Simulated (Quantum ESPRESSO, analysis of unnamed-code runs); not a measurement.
## V_Cl in LiCl (Fm-3m): configuration coordinates (+1/0) (Quantum ESPRESSO)

How strongly does a change of charge (+1/0) at V_Cl couple to the lattice of LiCl (Fm-3m)? Model: a cell of 32 host atoms with 1 Cl taken out.

Method: Quantum ESPRESSO plane-wave DFT, PBE, GBRV 1.5 PBE potentials; two charge states of a defect supercell and the line between their minima, in Quantum ESPRESSO 7.5.

## 1. Starting point

The cell holds 31 atoms: 16 Li and 15 Cl. Its edges and angles: a = 8.917 Å, b = 8.917 Å, c = 8.917 Å, α = 109.5°, β = 109.5°, γ = 109.5°. It derives from LiCl. Nearest the centre at fractional (0.500, 0.500, 0.500): Li12 at 2.56 Å, Li15 at 2.58 Å, Li16 at 2.58 Å, Li6 at 2.58 Å, Li10 at 2.58 Å, Li7 at 2.59 Å, Cl27 at 3.62 Å, Cl24 at 3.63 Å. The cell carries charge +1.

The host's cell was relaxed beforehand at this level; the supercell's shortest repeat is 8.9 Å, and it is sampled at the zone centre.

## 2. Relaxation at charge +1

Each charge is relaxed from slightly displaced atoms, without symmetry and at a held total moment; a net charge is offset by a uniform background.

pw.in reads:

```
&CONTROL
  calculation = 'relax'
  prefix = 'pwscf'
  outdir = './tmp'
  pseudo_dir = './pseudo'
  tprnfor = .true.
  disk_io = 'low'
  nstep = 90
  forc_conv_thr = 0.00047
  etot_conv_thr = 0.0001
/
&SYSTEM
  ibrav = 0
  nat = 31
  ntyp = 2
  ecutwfc = 45
  ecutrho = 360
  nbnd = 84
  occupations = 'smearing'
  smearing = 'fd'
  degauss = 0.00073499
  tot_charge = 1
  nosym = .true.
/
&ELECTRONS
  conv_thr = 3d-08
  electron_maxstep = 100
  mixing_beta = 0.5
/
&IONS
  ion_dynamics = 'bfgs'
/
ATOMIC_SPECIES
Li     6.9400 li_pbe_v1.4.uspp.F.UPF
Cl    35.4500 cl_pbe_v1.4.uspp.F.UPF
CELL_PARAMETERS angstrom
  -5.1480326619    5.1480326619    5.1480326619
   5.1480326619   -5.1480326619    5.1480326619
   5.1480326619    5.1480326619   -5.1480326619
ATOMIC_POSITIONS crystal
Li     0.0000358501   -0.0003975903    0.0004370247
Li    -0.0021070923    0.2472578286    0.7480401310
Li     0.0012354361    0.4993705417    0.5020401369
Li     0.0012335718    0.7496159874    0.2498096853
Li     0.2486018156    0.0001109585    0.7487980062
Li     0.2473749725    0.2503462790    0.4990546223
Li     0.2454381514    0.4945470075    0.2453514857
Li     0.2485486949    0.7500526996   -0.0021889978
Li     0.4960610817   -0.0034382192    0.4999560320
Li     0.5000944167    0.2493802721    0.2491445365
Li     0.4978784046    0.4963452230   -0.0029252277
Li     0.5003691176    0.7476451608    0.7503672200
Li     0.7504382103   -0.0008976081    0.2512410588
Li     0.7502538532    0.2499301867   -0.0000018033
Li     0.7520905515    0.5001948816    0.7483261825
Li     0.7514258894    0.7479198986    0.4989980221
Cl     0.0040248525    0.0001759740    0.5019798041
Cl     0.0009487204    0.2490929555    0.2483613556
Cl     0.0008980027    0.4996280626    0.0007198791
Cl     0.0011113862    0.7499877409    0.7530678275
Cl     0.2495104356    0.0004813592    0.2496209684
Cl     0.2488702030    0.2479845837   -0.0025735503
Cl     0.2497402321    0.4993811754    0.7529778160
Cl     0.2480397613    0.7459396205    0.4997847640
Cl     0.5016895698    0.0011565269   -0.0008165111
Cl     0.4989863274    0.2504674038    0.7505276634
Cl     0.5015960045    0.7490119230    0.2518550786
Cl     0.7503377290   -0.0006183685    0.7500712535
Cl     0.7483601669    0.2496957978    0.4980895352
Cl     0.7526503566    0.5003052243    0.2510526544
Cl     0.7504785976    0.7494696812    0.0009385684
K_POINTS gamma
```

Started as:

```bash
OMP_NUM_THREADS=1 mpirun -n 4 pw.x -in pw.in > pw.out
```

The program printed:

```text
[shortened: banners, details of potentials and solvers, and blank lines are left out]
     gamma-point specific algorithms are used
     bravais-lattice index     =            0
     lattice parameter (alat)  =      16.8500  a.u.
     unit-cell volume          =    3682.8198 (a.u.)^3
     number of atoms/cell      =           31
     number of atomic types    =            2
     number of electrons       =       152.00
     number of Kohn-Sham states=           84
     kinetic-energy cutoff     =      45.0000  Ry
     charge density cutoff     =     360.0000  Ry
     scf convergence threshold =      3.0E-08
     mixing beta               =       0.5000
     number of iterations used =            8  plain     mixing
     energy convergence thresh.=      1.0E-04
     force convergence thresh. =      4.7E-04
     Exchange-correlation=  SLA  PW   PBX  PBC
                           (   1   4   3   4   0   0   0)
     nstep                     =           90
     crystal axes: (cart. coord. in units of alat)
               a(1) = (  -0.577350   0.577350   0.577350 )
               a(2) = (   0.577350  -0.577350   0.577350 )
               a(3) = (   0.577350   0.577350  -0.577350 )
     PseudoPot. # 1 for Li read from file:
     li_pbe_v1.4.uspp.F.UPF
     Pseudo is Ultrasoft, Zval =  3.0
     PseudoPot. # 2 for Cl read from file:
     cl_pbe_v1.4.uspp.F.UPF
     Pseudo is Ultrasoft + core correction, Zval =  7.0
[...]
atomic species   valence    mass     pseudopotential
     Li                3.00     6.94000     Li( 1.00)
     Cl                7.00    35.45000     Cl( 1.00)
     No symmetry found
     site n.     atom                  positions (alat units)
         1        Li     tau(   1) = (   0.0000021   0.0005026  -0.0004612  )
         2        Li     tau(   2) = (   0.5758521   0.2879103  -0.2903433  )
         3        Li     tau(   3) = (   0.5774514   0.0022546  -0.0008280  )
         4        Li     tau(   4) = (   0.5763065  -0.2878511   0.2892755  )
[...]
number of k points=     1  Fermi-Dirac smearing, width (Ry)=  0.0007
                       cart. coord. in units 2pi/alat
        k(    1) = (   0.0000000   0.0000000   0.0000000), wk =   2.0000000
     Dense  grid:   212414 G-vectors     FFT dimensions: ( 108, 108, 108)
     Smooth grid:    75099 G-vectors     FFT dimensions: (  72,  72,  72)
     starting charge     145.7880, renormalised to     152.0000
     Self-consistent Calculation
     iteration #  1     ecut=    45.00 Ry     beta= 0.50
     total energy              =    -735.25225047 Ry
     estimated scf accuracy    <       0.25663384 Ry
     iteration #  2     ecut=    45.00 Ry     beta= 0.50
     total energy              =    -735.23515702 Ry
     estimated scf accuracy    <       0.05213739 Ry
     iteration #  3     ecut=    45.00 Ry     beta= 0.50
     total energy              =    -735.24596163 Ry
     estimated scf accuracy    <       0.00045611 Ry
[...]
c_bands:  3 eigenvalues not converged
[...]
c_bands:  1 eigenvalues not converged
[...]
estimated scf accuracy    <       0.00001832 Ry
     iteration #  6     ecut=    45.00 Ry     beta= 0.50
     total energy              =    -735.24763546 Ry
     estimated scf accuracy    <       0.00000235 Ry
     iteration #  7     ecut=    45.00 Ry     beta= 0.50
     total energy              =    -735.24763677 Ry
     estimated scf accuracy    <       0.00000055 Ry
     iteration #  8     ecut=    45.00 Ry     beta= 0.50
     End of self-consistent calculation
          k = 0.0000 0.0000 0.0000 (  9375 PWs)   bands (ev):
   -42.6240 -42.6191 -42.6088 -42.6078 -42.6001 -42.5573 -42.0703 -42.0568
   -42.0492 -42.0263 -42.0239 -42.0213 -42.0182 -42.0060 -41.9969 -41.9957
   -11.9593 -11.5152 -11.4988 -11.4915 -11.4817 -11.4759 -11.4667 -11.4604
   -11.4545 -11.4365 -11.2830 -11.2469 -11.2399 -11.2381 -11.1120  -1.3966
[...]
the Fermi energy is     2.8572 ev
!    total energy              =    -735.24763695 Ry
     estimated scf accuracy    <       0.00000002 Ry
     smearing contrib. (-TS)   =       0.00000000 Ry
     internal energy E=F+TS    =    -735.24763695 Ry
     The total energy is F=E-TS. E is the sum of the following terms:
     one-electron contribution =    -200.12727183 Ry
     hartree contribution      =     132.43314049 Ry
     xc contribution           =    -196.78097128 Ry
     ewald contribution        =    -470.77253433 Ry
     convergence has been achieved in   8 iterations
     Forces acting on atoms (cartesian axes, Ry/au):
     atom    1 type  1   force =    -0.00008664   -0.00026014   -0.00026233
     atom    2 type  1   force =     0.00049768    0.00045411   -0.00009268
     atom    3 type  1   force =    -0.00020091   -0.00089008    0.00016141
     atom    4 type  1   force =    -0.00021607   -0.00017179   -0.00045646
[...]
Total force =     0.093808     Total SCF correction =     0.000130
     BFGS Geometry Optimization
     Energy error            =      8.8E-03 Ry
     Gradient error          =      3.1E-02 Ry/Bohr
     number of scf cycles    =   1
     number of bfgs steps    =   0
     energy             new  =    -735.2476369515 Ry
     new trust radius        =       0.0311275769 bohr
     new conv_thr            =       0.0000000300 Ry
ATOMIC_POSITIONS (crystal)
Li               0.0000089972       -0.0004155261        0.0004192016
Li              -0.0020885165        0.2472786439        0.7480890491
Li               0.0011979857        0.4993685118        0.5019840647
Li               0.0012012822        0.7495814216        0.2497897509
[...]
Self-consistent Calculation
[...]
k = 0.0000 0.0000 0.0000 (  9375 PWs)   bands (ev):
[...]
the Fermi energy is     2.9190 ev
!    total energy              =    -735.30091572 Ry
[...]
convergence has been achieved in   4 iterations
     Forces acting on atoms (cartesian axes, Ry/au):
[...]
Total force =     0.001263     Total SCF correction =     0.000016
[...]
number of scf cycles    =  15
     number of bfgs steps    =  14
     energy             old  =    -735.3009133153 Ry
     energy             new  =    -735.3009157158 Ry
     CASE: energy            _new < energy            _old
     new trust radius        =       0.0013535284 bohr
[...]
ATOMIC_POSITIONS (crystal)
[...]
Self-consistent Calculation
[...]
k = 0.0000 0.0000 0.0000 (  9375 PWs)   bands (ev):
[...]
the Fermi energy is     2.9184 ev
!    total energy              =    -735.30091936 Ry
[...]
convergence has been achieved in   4 iterations
     Forces acting on atoms (cartesian axes, Ry/au):
[...]
Total force =     0.001185     Total SCF correction =     0.000019
[...]
number of scf cycles    =  16
     number of bfgs steps    =  15
     energy             old  =    -735.3009157158 Ry
     energy             new  =    -735.3009193569 Ry
     CASE: energy            _new < energy            _old
     new trust radius        =       0.0020302926 bohr
[...]
ATOMIC_POSITIONS (crystal)
[...]
Self-consistent Calculation
     iteration #  1     ecut=    45.00 Ry     beta= 0.50
     total energy              =    -735.30092431 Ry
     estimated scf accuracy    <       0.00000027 Ry
     iteration #  2     ecut=    45.00 Ry     beta= 0.50
     total energy              =    -735.30092442 Ry
     estimated scf accuracy    <       0.00000002 Ry
     iteration #  3     ecut=    45.00 Ry     beta= 0.50
     total energy              =    -735.30092444 Ry
     estimated scf accuracy    <          4.7E-09 Ry
     iteration #  4     ecut=    45.00 Ry     beta= 0.50
     total energy              =    -735.30092445 Ry
     estimated scf accuracy    <          6.8E-10 Ry
     iteration #  5     ecut=    45.00 Ry     beta= 0.50
     End of self-consistent calculation
          k = 0.0000 0.0000 0.0000 (  9375 PWs)   bands (ev):
   -42.3077 -42.3063 -42.3058 -42.3053 -42.3051 -42.3044 -42.2325 -42.2316
   -42.2311 -42.2307 -42.2305 -42.2279 -42.0310 -42.0297 -42.0296 -42.0295
   -12.0934 -11.8371 -11.8357 -11.5410 -11.4821 -11.4818 -11.4814 -11.4554
   -11.4550 -11.4546 -11.4291 -11.4272 -11.4270 -11.2208 -11.2204  -1.5287
[...]
the Fermi energy is     2.9174 ev
!    total energy              =    -735.30092445 Ry
     estimated scf accuracy    <          5.8E-11 Ry
     smearing contrib. (-TS)   =       0.00000000 Ry
     internal energy E=F+TS    =    -735.30092445 Ry
     The total energy is F=E-TS. E is the sum of the following terms:
     one-electron contribution =    -204.08702442 Ry
     hartree contribution      =     134.07957368 Ry
     xc contribution           =    -196.87153549 Ry
     ewald contribution        =    -468.42193821 Ry
     convergence has been achieved in   5 iterations
     Forces acting on atoms (cartesian axes, Ry/au):
     atom    1 type  1   force =    -0.00004964    0.00004100    0.00007797
     atom    2 type  1   force =     0.00008145    0.00015308    0.00020178
     atom    3 type  1   force =    -0.00012363   -0.00014880    0.00008596
     atom    4 type  1   force =     0.00007547   -0.00001989   -0.00008217
[...]
Total force =     0.001084     Total SCF correction =     0.000022
     Energy error            =      5.1E-06 Ry
     Gradient error          =      4.4E-04 Ry/Bohr
     bfgs converged in  17 scf cycles and  16 bfgs steps
     (criteria: energy <  1.0E-04 Ry, force <  4.7E-04 Ry/Bohr)
     End of BFGS Geometry Optimization
     Final energy             =    -735.3009244452 Ry
Begin final coordinates
ATOMIC_POSITIONS (crystal)
Li              -0.0004013001       -0.0009257907        0.0000344718
Li              -0.0016656383        0.2480017880        0.7489120737
Li               0.0001675522        0.4990901526        0.5005299658
Li               0.0004821685        0.7491232361        0.2496784197
[...]
End final coordinates
   JOB DONE.
```

Elapsed: 3.2 min, on 4 MPI ranks of Arm Neoverse V1, shared host; peak memory 1 GiB.

Relaxation path:

```csv
step,energy less that of the first step (eV)
0,0.0000
1,-0.1146
2,-0.2270
3,-0.3704
4,-0.5341
5,-0.6733
6,-0.7013
7,-0.7042
8,-0.7079
9,-0.7137
10,-0.7203
11,-0.7247
12,-0.7248
13,-0.7249
14,-0.7249
15,-0.7249
16,-0.7250
```

The atoms that moved most (Å):

```
atom      dx      dy      dz  length
Li12   0.241  -0.007   0.007   0.242
Li15   0.009   0.235  -0.019   0.236
Li10  -0.233   0.004  -0.002   0.233
Li16   0.012  -0.010   0.230   0.231
 Li6  -0.010   0.017  -0.229   0.230
 Li7   0.014  -0.213   0.020   0.215
Cl23  -0.057  -0.013   0.056   0.081
Cl22   0.052   0.055  -0.001   0.076
```

The relaxed structure:

```xyz
31
Lattice="-5.1480 5.1480 5.1480 5.1480 -5.1480 5.1480 5.1480 5.1480 -5.1480" Properties=species:S:1:pos:R:3 pbc="T T T"
Li   -0.0025    0.0029   -0.0070
Li    5.1407    2.5701   -2.5873
Li    5.1452    0.0083   -0.0065
Li    5.1394   -2.5687    2.5736
Li    2.5698    5.1485   -2.5726
Li    2.5745    2.5707   -0.2362
Li    2.5598   -0.2327    2.5664
Li    2.5727   -2.5751    5.1490
Li   -0.0051    5.1500   -0.0185
Li   -0.2413    2.5768    2.5738
Li   -0.0076    0.0020    5.1414
Li    5.3773    2.5831    2.5689
Li   -2.5789    5.1523    2.5615
Li   -2.5781    2.5727    5.1469
Li    2.5644    5.3846    2.5756
Li    2.5631    2.5772    5.3801
Cl    2.5678    2.5783   -2.5766
Cl    2.5679    0.0489    0.0406
Cl    2.5693   -2.5720    2.5697
Cl    7.7189   -0.0393   -0.0458
Cl    0.0365    2.5786    0.0393
Cl    0.0346    0.0468    2.5705
Cl    5.1048    2.5778    0.0364
Cl    5.0985    0.0495    2.5682
Cl   -2.5797    2.5773    2.5736
Cl    2.5691    5.1046    0.0419
Cl    2.5684    0.0487    5.0984
Cl   -0.0475    7.7259   -0.0456
Cl    0.0363    5.1081    2.5702
Cl    0.0364    2.5790    5.1027
Cl   -0.0470   -0.0394    7.7173
```

Levels next to the filling edge at the end (bands from 1, the run's own zero):

```
spin  band  energy (eV)  filled by count
both    72        1.107              yes
both    73        1.107              yes
both    74        1.202              yes
both    75        1.203              yes
both    76        1.204              yes
both    77        6.595               no
both    78        8.294               no
both    79        9.157               no
both    80        9.157               no
both    81        9.183               no
```

From the first step to the last the energy fell by 0.725 eV, and the largest move was 0.24 Å (Li12).

[end of part 1 of 2]

[Logs are printed without paths, hosts, clocks, repeated set-up lines and the standing remarks that a program may print on its own settings, such as how far it seeks lower states.]

[Hosts, paths, dates, database ids (printed as entryN), source tags and the programs' standing remarks are cut or masked in the printed files.]
